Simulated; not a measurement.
# How well the gap of FeAs2 (Lollingite) can be computed, part 2 of 3

Wanted: the gap of FeAs2 (Lollingite) by functionals, hybrids and G0W0, carried to the basis limit, with what remains uncertain.

Density functionals, hybrids, G0W0, plane waves, PAW. Known limits of the many-body steps: not at the basis limit; mesh may overstate the screening; no spin polarisation; d states lean on the start; no spin-orbit coupling; coarse k mesh.

So far. Step 4 (r2SCAN): The gap stands +0.29 eV against LDA. Step 5 (HSE06): The gap stands +1.18 eV against LDA, and the valence top moves to (0.500, 0.500, 0.500), and the conduction bottom moves to (0.000, 0.250, 0.250).

In doubt: one-shot GW on d or f shells is unsure (steps 7, 8, 9, 10), so the values of those runs are not to be relied on.

## (6) Dielectric tensor

ε∞ sets how strongly the crystal screens. Perturbation theory gives it with local fields and without a sum over empty bands.

This step: dielectric response by perturbation theory, LDA, plane waves, PAW.

File input.yaml:

```yaml
crystal:
  lattice:
    - [5.3012, 0.0, 0.0]
    - [0.0, 5.9858, 0.0]
    - [0.0, 0.0, 2.8822]
  atoms:
    - { symbol: Fe, position: [0.0, 0.0, 0.0] }
    - { symbol: Fe, position: [0.5, 0.5, 0.5] }
    - { symbol: As, position: [0.1763, 0.3624, 0.0] }
    - { symbol: As, position: [0.8237, 0.6376, 0.0] }
    - { symbol: As, position: [0.6763, 0.1376, 0.5] }
    - { symbol: As, position: [0.3237, 0.8624, 0.5] }
kpoints:
  mp_grid: { grid: [4, 4, 8] }
hamiltonian:
  xc: lda
scf:
  occupations: { method: fixed }
dielectric: {}
```

Launch:

```console
> dft run input.yaml --threads 3 --pin off --max-ram 92160MiB --backend cuda --events-out ev --progress --plain --runs-dir out --devices 1 --max-vram 13GiB  # rebuilt from the run's record
```

Numbers of over 12 decimals in the logs are rounded to 6 here.

What it wrote:

```text
GPUs: using 1 of 1 available (devices: 1).
[...]
GPU FFT provider: cuFFT
GPU libraries: cuBLAS 13.8.2, cuFFT 12.4.0, cuSOLVER 12.3.4
Crystal: 6 atoms, lattice volume = 91.458 Å³
Basis set: ecut = 420 eV, 1781 PW (Γ), exchange–correlation on 72×96×40 points (8 copies of the dense FFT grid, shifted against one another)
Bands: 56, of which v1, the nominal top of the filled ones, is band 46 counted from 1 (45 counted from 0)
Symmetry: 8 space group operations
k-points: 68 of 128 (irreducible under 1 space group operation, time reversal used)
[...]
GPU buffer pool allocated for 34560 grid points (all kernels)
[...]
SCF iter   1: F=—  HF=-27936.834531 eV  |F-HF|=—  |Δ(HF+E_count)|=         —  Δρ=9.12e-3  dr2=3.71e-2  ethr=1.77e-3  ⟨swp⟩=4.5  Hψ=11134  notcnv=0  defer=517
[...]
SCF iter  11: F=-27936.825827 eV  HF=-27936.825827 eV  |F-HF|=9.09e-11  |Δ(HF+E_count)|=  7.09e-10  Δρ=3.69e-7  dr2=9.31e-11  ethr=1.00e-12  ⟨swp⟩=8.2  Hψ=15192  notcnv=0
SCF 1 converged in 11 iterations: F = -27936.825827 eV  dr2 = 9.31e-11
[...]
the response reads at least the filled bands of the reference SCF and the lowest empty band at each k-point, and that SCF's band table does not vouch for those bands. The notice of the band table in this run's record says why
[...]
SCF converged after 11 iterations
Free energy (F): -27936.825827 eV
[...]
Internal energy: -27936.825827 eV  (E = F + TS)
E sigma→0 (E₀):  -27936.825827 eV
Fermi energy:    14.222811 eV
[...]
--- Band table (eV; the first three rows and the last of 68) ---
  k-point 0: bands = [... 42 lower, 13.6811, 14.0330, 14.0884, 14.1683, 15.8383, 16.7028, 18.4355, 18.9435, ... 6 higher]
  k-point 1: bands = [... 42 lower, 13.6676, 13.8620, 13.9628, 14.0370, 15.1978, 15.9386, 17.1827, 18.1455, ... 6 higher]
  k-point 2: bands = [... 42 lower, 13.5363, 13.6140, 13.6411, 13.8260, 14.4913, 15.2452, 15.8748, 16.6293, ... 6 higher]
  k-point 67: bands = [... 42 lower, 13.4363, 13.4363, 14.2060, 14.2060, 14.8032, 14.8032, 16.6758, 16.6758, ... 6 higher]
--- Dielectric response (ions clamped): 3 representative field directions + reference, inside a basis on a mesh of 1024 k-points (Σ response iterations 18) ---
  ε∞ (high-frequency dielectric tensor):
       28.232715     0.000000     0.000000
        0.000000    40.772292     0.000000
        0.000000     0.000000    25.541280
  Born effective charges Z* (e; rows j = field, columns β = displacement):
    site 0:
        -6.43503    0.29769    0.00000
         0.99260   -6.16543    0.00000
         0.00000    0.00000   -7.16117
    site 1:
        -6.43503   -0.29769    0.00000
        -0.99260   -6.16543    0.00000
[...]
site 2:
[...]
site 3:
[...]
site 4:
[...]
0.00000    0.00000    3.58059
    site 5:
         3.21751   -0.29332    0.00000
         0.05923    3.08272    0.00000
         0.00000    0.00000    3.58059
  Z* charge neutrality: 8.322e-3 e pre-enforcement
  solved inside a basis spanned on kpoints, on 8×8×16 k-points transformed towards the longest dipole: ε∞ is read to err by 2.1e-1, Z* by 7.2e-2 e (field_mesh: kpoints solves on kpoints); Z* is corrected for what the basis lacks
```

Wall time 85 s (1 × NVIDIA H100 80GB HBM3 (shared by 6 runs) with 3 threads of AMD EPYC 7R13 (Zen 3), shared host); peak memory 3.9 GiB.

Numbers from this step:

```
stated error of ε∞ : 0.21
```

One over ε∞ averages 0.03, well under the quarter of exact exchange in PBE0, which by this rule of thumb may open the gap too far, though a start with so narrow a gap overstates ε∞.

High-frequency dielectric tensor:

```
28.23  0.00  0.00
 0.00 40.77  0.00
 0.00  0.00 25.54
```

## (7) G0W0, 4×4×6 mesh, 119 empty bands, screening to 69 eV

G0W0 replaces the xc potential by the self-energy, built once from these orbitals. Only a window of levels is corrected, while the sums run over the empty bands that the input names.

This step: G0W0 on LDA, plane waves, PAW.

Edit input.yaml of step 6 so:

```diff
@@ -13,3 +13,3 @@
 kpoints:
-  mp_grid: { grid: [4, 4, 8] }
+  mp_grid: { grid: [4, 4, 6] }
 hamiltonian:
@@ -18,2 +18,7 @@
   occupations: { method: fixed }
-dielectric: {}
+gw:
+  n_empty_bands: 119
+  ecut_chi: 69
+  qp_bands: [v2, c2]
+  qp_kpoints: band_edges
+  screening: { model: contour_deformation }
```

What it wrote:

```text
GPUs: using 1 of 1 available (devices: 1).
[...]
GPU FFT provider: cuFFT
GPU libraries: cuBLAS 13.8.2, cuFFT 12.4.0, cuSOLVER 12.3.4
Crystal: 6 atoms, lattice volume = 91.458 Å³
Basis set: ecut = 420 eV, 1781 PW (Γ)
Bands: 56, of which v1, the nominal top of the filled ones, is band 46 counted from 1 (45 counted from 0)
Symmetry: 8 space group operations
[...]
k-points: 36 of 96
[...]
1    48     15.9045   -24.8139    -2.6808   -28.7546  0.6829    17.1642    17.1644  root
[...]
35    45     14.2046   -22.5429     2.5246   -20.5693  0.7183    14.7488    14.7556  root
    35    46     14.2046   -22.5429     2.5246   -20.5693  0.7183    14.7488    14.7556  root
    35    47     14.7983   -25.4952    -3.8730   -30.7293  0.6421    16.1495    16.1594  root
    35    48     14.7983   -25.4952    -3.8730   -30.7293  0.6421    16.1495    16.1594  root
[key lines of the parts left out:]
SCF converged after 9 iterations
Free energy (F): -27936.816318 eV
Fermi energy:    14.240246 eV
```

Wall time 47 s (1 × NVIDIA H100 80GB HBM3 (shared by 6 runs) with 3 threads); peak memory 1.4 GiB.

Numbers from this step:

```
bands summed                                 : 165
RPA ε∞ on this mesh (eigenvalues)            : 26.35, 28.74, 41.69
plane waves in the screening matrix          : 113
G0W0 gap on the mesh                         : 0.5066 eV
k of the valence top                         : 0, 0.25, 0.1667
k of the conduction bottom                   : 0, 0, 0.1667
starting gap on the mesh                     : 0.2540 eV
least direct G0W0 gap on the computed points : 0.6840 eV
```

The gap on the mesh goes from 0.25 eV to 0.51 eV, a correction of +0.25 eV, though a band edge has moved to another state.

## (8) G0W0, 4×4×6 mesh, 336 empty bands, screening to 138 eV

Another rung: the empty bands reach about as high as the screening cutoff, so the two stay in balance.

Edit input.yaml of step 7 so:

```diff
@@ -19,4 +19,4 @@
 gw:
-  n_empty_bands: 119
-  ecut_chi: 69
+  n_empty_bands: 336
+  ecut_chi: 138
   qp_bands: [v2, c2]
```

What it wrote:

```text
GPUs: using 1 of 1 available (devices: 1).
[...]
GPU FFT provider: cuFFT
GPU libraries: cuBLAS 13.8.2, cuFFT 12.4.0, cuSOLVER 12.3.4
Crystal: 6 atoms, lattice volume = 91.458 Å³
Basis set: ecut = 420 eV, 1781 PW (Γ)
Bands: 56, of which v1, the nominal top of the filled ones, is band 46 counted from 1 (45 counted from 0)
Symmetry: 8 space group operations
[...]
k-points: 36 of 96
[...]
1    48     15.9045   -24.8139    -2.9996   -28.7546  0.6730    16.8436    16.8456  root
[...]
35    45     14.2046   -22.5429     2.2468   -20.5693  0.7118    14.4758    14.4778  root
    35    46     14.2046   -22.5429     2.2468   -20.5693  0.7118    14.4758    14.4778  root
    35    47     14.7983   -25.4952    -4.2245   -30.7293  0.6290    15.8181    15.8079  root
    35    48     14.7983   -25.4952    -4.2245   -30.7293  0.6290    15.8181    15.8079  root
[key lines of the parts left out:]
SCF converged after 9 iterations
Free energy (F): -27936.816318 eV
Fermi energy:    14.240246 eV
```

Wall time 2.6 min (1 × NVIDIA H100 80GB HBM3 (shared by 6 runs) with 3 threads); peak memory 2.3 GiB; 4.7 min of CPU time.

This step gave:

* bands summed: 382
* RPA ε∞ on this mesh (eigenvalues): 26.01, 28.52, 41.40
* plane waves in the screening matrix: 337
* G0W0 gap on the mesh: 0.3606 eV
* k of the valence top: 0, 0, 0
* k of the conduction bottom: 0, 0, 0.1667
* starting gap on the mesh: 0.2540 eV
* least direct G0W0 gap on the computed points: 0.6146 eV

Against the run with 4×4×6 mesh, 119 empty bands, screening to 69 eV, the gap moves by −0.15 eV.

## (9) G0W0, 4×4×6 mesh, 724 empty bands, screening to 230 eV

Edit input.yaml of step 8 so:

```diff
@@ -19,4 +19,4 @@
 gw:
-  n_empty_bands: 336
-  ecut_chi: 138
+  n_empty_bands: 724
+  ecut_chi: 230.0
   qp_bands: [v2, c2]
```

What it wrote:

```text
GPUs: using 1 of 1 available (devices: 1).
[...]
GPU FFT provider: cuFFT
GPU libraries: cuBLAS 13.8.2, cuFFT 12.4.0, cuSOLVER 12.3.4
Crystal: 6 atoms, lattice volume = 91.458 Å³
Basis set: ecut = 420 eV, 1781 PW (Γ)
Bands: 56, of which v1, the nominal top of the filled ones, is band 46 counted from 1 (45 counted from 0)
Symmetry: 8 space group operations
[...]
k-points: 36 of 96
[...]
GPU buffer pool allocated for 32400 grid points (all kernels)
[...]
SCF iter   1: F=—  HF=-27936.826389 eV  |F-HF|=—  |Δ(HF+E_count)|=         —  Δρ=9.49e-3  dr2=4.18e-2  ethr=1.77e-3  ⟨swp⟩=4.4  Hψ=5913  notcnv=0  defer=261
[...]
SCF iter   9: F=-27936.816318 eV  HF=-27936.816318 eV  |F-HF|=3.05e-8  |Δ(HF+E_count)|=   1.74e-8  Δρ=6.28e-6  dr2=3.48e-8  ethr=1.09e-10  ⟨swp⟩=8.4  Hψ=6505  notcnv=0
SCF 1 converged in 9 iterations: F = -27936.816318 eV  dr2 = 3.48e-8
[...]
G₀W₀ screening: q 1/36
[... further progress lines ...]
SCF converged after 9 iterations
Free energy (F): -27936.816318 eV
[...]
Internal energy: -27936.816318 eV  (E = F + TS)
E sigma→0 (E₀):  -27936.816318 eV
Fermi energy:    14.240246 eV
[...]
--- Band table (eV; the first three rows and the last of 36) ---
  k-point 0: bands = [... 42 lower, 13.6783, 14.0303, 14.0827, 14.1629, 15.8356, 16.7035, 18.4363, 18.9442, ... 6 higher]
  k-point 1: bands = [... 42 lower, 13.6512, 13.7147, 13.8894, 13.9335, 14.7762, 15.9045, 16.3975, 17.6391, ... 6 higher]
  k-point 2: bands = [... 42 lower, 13.2988, 13.4734, 13.5829, 13.9085, 14.4943, 14.8592, 15.8490, 16.0193, ... 6 higher]
  k-point 35: bands = [... 42 lower, 13.4338, 13.4338, 14.2046, 14.2046, 14.7983, 14.7983, 16.6746, 16.6746, ... 6 higher]
[...]
`?` marks the rows in doubt; gw_qp.tsv's column doubts and the gw_qp event give each row's grounds
[...]
0    45     14.0827   -35.0041     5.5361   -30.2494  0.6062    14.8388    14.8642  root
     0    46     14.1629   -35.2905     5.5456   -30.5366  0.6078    14.9315    14.9546  root
     0    47     15.8356   -26.0968    -2.9786   -29.9278  0.6633    16.6879    16.6879  root
     0    48     16.7035   -11.0035    -4.3227   -15.4125  0.7580    16.7899    16.7897  root
     1    45     13.8894   -30.1463     2.6393   -28.2512  0.6346    14.6118    14.6337  root
     1    46     13.9335   -33.6180     5.2838   -29.0750  0.6003    14.6422    14.6743  root
     1    47     14.7762   -20.2250    -2.8857   -23.6327  0.6760    15.3069    15.2982  root
     1    48     15.9045   -24.8139    -3.1556   -28.7546  0.6657    16.6917    16.6896  root
     2    45     13.5829   -32.8343     5.1838   -28.3944  0.5973    14.2973    14.3269  root ?
     2    46     13.9085   -30.8147     2.7043   -28.8835  0.6295    14.6615    14.6817  root
     2    47     14.4943   -25.7105    -2.9681   -29.5015  0.6281    15.3367    15.3171  root
     2    48     14.8592   -20.8474    -3.6892   -25.1321  0.6649    15.4682    15.4546  root
     3    45     13.9161   -30.9242     4.2016   -27.3730  0.6227    14.5417    14.5665  root
     3    46     13.9161   -30.9242     4.2016   -27.3730  0.6227    14.5417    14.5665  root
     3    47     14.7694   -24.8285    -4.1588   -29.7982  0.6226    15.5999    15.5803  root
     3    48     14.7694   -24.8285    -4.1588   -29.7982  0.6226    15.5999    15.5803  root
     4    45     14.0570   -34.7610     5.5548   -29.9762  0.6055    14.8010    14.8270  root
     4    46     14.1007   -34.7400     5.5380   -29.9701  0.6072    14.8446    14.8689  root
     4    47     15.9631   -24.2803    -3.3666   -28.4293  0.6746    16.7494    16.7455  root
     4    48     16.8862   -16.1693    -4.2320   -20.8041  0.7291    17.2940    17.2889  root
     5    45     13.9154   -27.7588     3.4481   -24.7793  0.6447    14.3710    14.3840  root
     5    46     14.1802   -32.4338     4.1861   -28.9713  0.6298    14.8878    14.9038  root
     5    47     15.0196   -20.5027    -2.8090   -23.8350  0.6721    15.5440    15.5428  root
     5    48     16.1070   -16.1396    -3.6740   -20.1389  0.7215    16.4329    16.4322  root
     6    45     13.5343   -30.0991     4.5614   -26.1487  0.6157    14.1294    14.1453  root
[...]
14    45     13.6061   -33.1406     5.2618   -28.6341  0.5962    14.3299    14.3613  root ?
[...]
34    45     14.0194   -28.7950     3.7908   -25.5271  0.6455    14.5303    14.5423  root
    34    46     14.0194   -28.7950     3.7908   -25.5271  0.6455    14.5303    14.5423  root
    34    47     14.6941   -23.8985    -3.8221   -28.5042  0.6447    15.4998    15.4776  root
    34    48     14.6941   -23.8985    -3.8221   -28.5042  0.6447    15.4998    15.4776  root
    35    45     14.2046   -22.5429     2.1327   -20.5693  0.7067    14.3629    14.3637  root
    35    46     14.2046   -22.5429     2.1327   -20.5693  0.7067    14.3629    14.3637  root
    35    47     14.7983   -25.4952    -4.3779   -30.7293  0.6171    15.6788    15.6545  root
    35    48     14.7983   -25.4952    -4.3779   -30.7293  0.6171    15.6788    15.6545  root
```

It took 4.8 min on 1 × NVIDIA H100 80GB HBM3 (shared by 6 runs) with 3 threads; peak memory 5.4 GiB.

This step gave:

- bands summed: 770
- RPA ε∞ on this mesh (eigenvalues): 25.89, 28.44, 41.29
- plane waves in the screening matrix: 757
- q-points in the mesh: 96
- G0W0 gap on the mesh: 0.3436 eV
- k of the valence top: 0, 0, 0
- k of the conduction bottom: 0, 0, 0.1667
- starting gap on the mesh: 0.2540 eV
- Z at the valence top: 0.6078
- Z at the conduction bottom: 0.6760
- least direct G0W0 gap on the computed points: 0.5977 eV

Against the run with 4×4×6 mesh, 336 empty bands, screening to 138 eV, the gap moves by −0.017 eV.

Limits: finite bands, cutoff and mesh; mesh may overstate the screening; no spin polarisation; d states lean on the start; no spin-orbit coupling; coarse k mesh. v1 is the top filled band, c1 the lowest empty one. Levels before and after the correction, in eV, zero at the valence-band top of each column:

```
           conduction bottom  valence top
Kohn-Sham               0.25         0.00
     G0W0               0.34         0.00
```

```
                    level  occupation  energy (eV)
Kohn-Sham            Γ v2           2       -0.158
Kohn-Sham            Γ v1           2       -0.077
Kohn-Sham            Γ c1           0        1.595
Kohn-Sham            Γ c2           0        2.463
Kohn-Sham  (0 0 0.167) v2           2       -0.351
Kohn-Sham  (0 0 0.167) v1           2       -0.307
Kohn-Sham  (0 0 0.167) c1           0        0.536
Kohn-Sham  (0 0 0.167) c2           0        1.664
     G0W0            Γ v2           2       -0.090
     G0W0            Γ v1           2        0.000
     G0W0            Γ c1           0        1.733
     G0W0            Γ c2           0        1.835
     G0W0  (0 0 0.167) v2           2       -0.321
     G0W0  (0 0 0.167) v1           2       -0.280
     G0W0  (0 0 0.167) c1           0        0.344
     G0W0  (0 0 0.167) c2           0        1.735
```

The parts of the quasiparticle energy at the two band edges (eV; QP = start + Σx + Σc − Vxc):

```
      run               edge  start      Σx     Σc     Vxc     Z     QP
165 bands        valence top  14.18  -32.43   4.50  -28.97  0.65  15.22
165 bands  conduction bottom  14.78  -20.23  -2.46  -23.63  0.69  15.73
382 bands        valence top  14.16  -35.29   5.65  -30.54  0.62  15.06
382 bands  conduction bottom  14.78  -20.23  -2.76  -23.63  0.68  15.42
770 bands        valence top  14.16  -35.29   5.55  -30.54  0.61  14.95
770 bands  conduction bottom  14.78  -20.23  -2.89  -23.63  0.68  15.30
```

 Where G0W0 reorders the edges (165 bands, 382 bands and 770 bands), the two states listed lie further apart at the start than the starting gap.

## (10) G0W0@LDA, 2×2×4 mesh, 336 empty bands, screening to 138 eV

A second mesh at equal bands and cutoff isolates the sampling error. Bands and cutoff differ from the step before, so it is read against an earlier run that matches them.

Edit input.yaml of step 9 so:

```diff
@@ -13,3 +13,3 @@
 kpoints:
-  mp_grid: { grid: [4, 4, 6] }
+  mp_grid: { grid: [2, 2, 4] }
 hamiltonian:
@@ -19,4 +19,4 @@
 gw:
-  n_empty_bands: 724
-  ecut_chi: 230.0
+  n_empty_bands: 336
+  ecut_chi: 138
   qp_bands: [v2, c2]
```

What it wrote:

```text
GPUs: using 1 of 1 available (devices: 1).
[...]
GPU FFT provider: cuFFT
GPU libraries: cuBLAS 13.8.2, cuFFT 12.4.0, cuSOLVER 12.3.4
Crystal: 6 atoms, lattice volume = 91.458 Å³
Basis set: ecut = 420 eV, 1781 PW (Γ)
Bands: 56, of which v1, the nominal top of the filled ones, is band 46 counted from 1 (45 counted from 0)
Symmetry: 8 space group operations
[...]
k-points: 12 of 16
[...]
6    46     14.0024   -35.0263     5.8729   -30.0322  0.5997    14.8358    14.8812  root ?
[...]
11    45     14.1845   -22.5373     2.4898   -20.2965  0.7068    14.4315    14.4336  root
    11    46     14.1845   -22.5373     2.4898   -20.2965  0.7068    14.4315    14.4336  root
    11    47     14.7225   -25.2173    -4.5153   -30.7335  0.6265    15.7411    15.7234  root
    11    48     14.7225   -25.2173    -4.5153   -30.7335  0.6265    15.7411    15.7234  root
[key lines of the parts left out:]
SCF converged after 10 iterations
Free energy (F): -27936.699645 eV
Fermi energy:    14.184545 eV
```

The job ended after 24 s (1 × NVIDIA H100 80GB HBM3 (shared by 6 runs) with 3 threads; peak memory 1.5 GiB).

Numbers from this step:

```yaml
bands_summed: 382
rpa_eps_infinity_on_this_mesh_eigenvalues: 24.50, 40.19, 59.49
plane_waves_in_the_screening_matrix: 337
g0w0_gap_on_the_mesh: 0.3049 eV
k_of_the_valence_top: 0, 0, 0
k_of_the_conduction_bottom: 0, 0, 0.25
starting_gap_on_the_mesh: 0.2507 eV
least_direct_g0w0_gap_on_the_computed_points: 0.6560 eV
```

Against the run with 4×4×6 mesh, 336 empty bands, screening to 138 eV, the gap moves by −0.06 eV. A band edge is found at another k point on this mesh.

[end of part 2 of 3]

[Paths, hosts, dates, memory and timing lines, banners, echoed tables and standing remarks are left out of the program output.]

[Logs are printed without paths, hosts, clocks, repeated set-up lines and the standing remarks that a program may print on its own settings, such as how far it seeks lower states.]

[Runs of the session that timed out or met a known fault of the program may be left out.]

[Cells called generated may have been cut or substituted from an entry of the Crystallography Open Database or the Materials Project.]

[Hosts, paths, dates, database ids (printed as entryN), source tags and the programs' standing remarks are cut or masked in the printed files.]
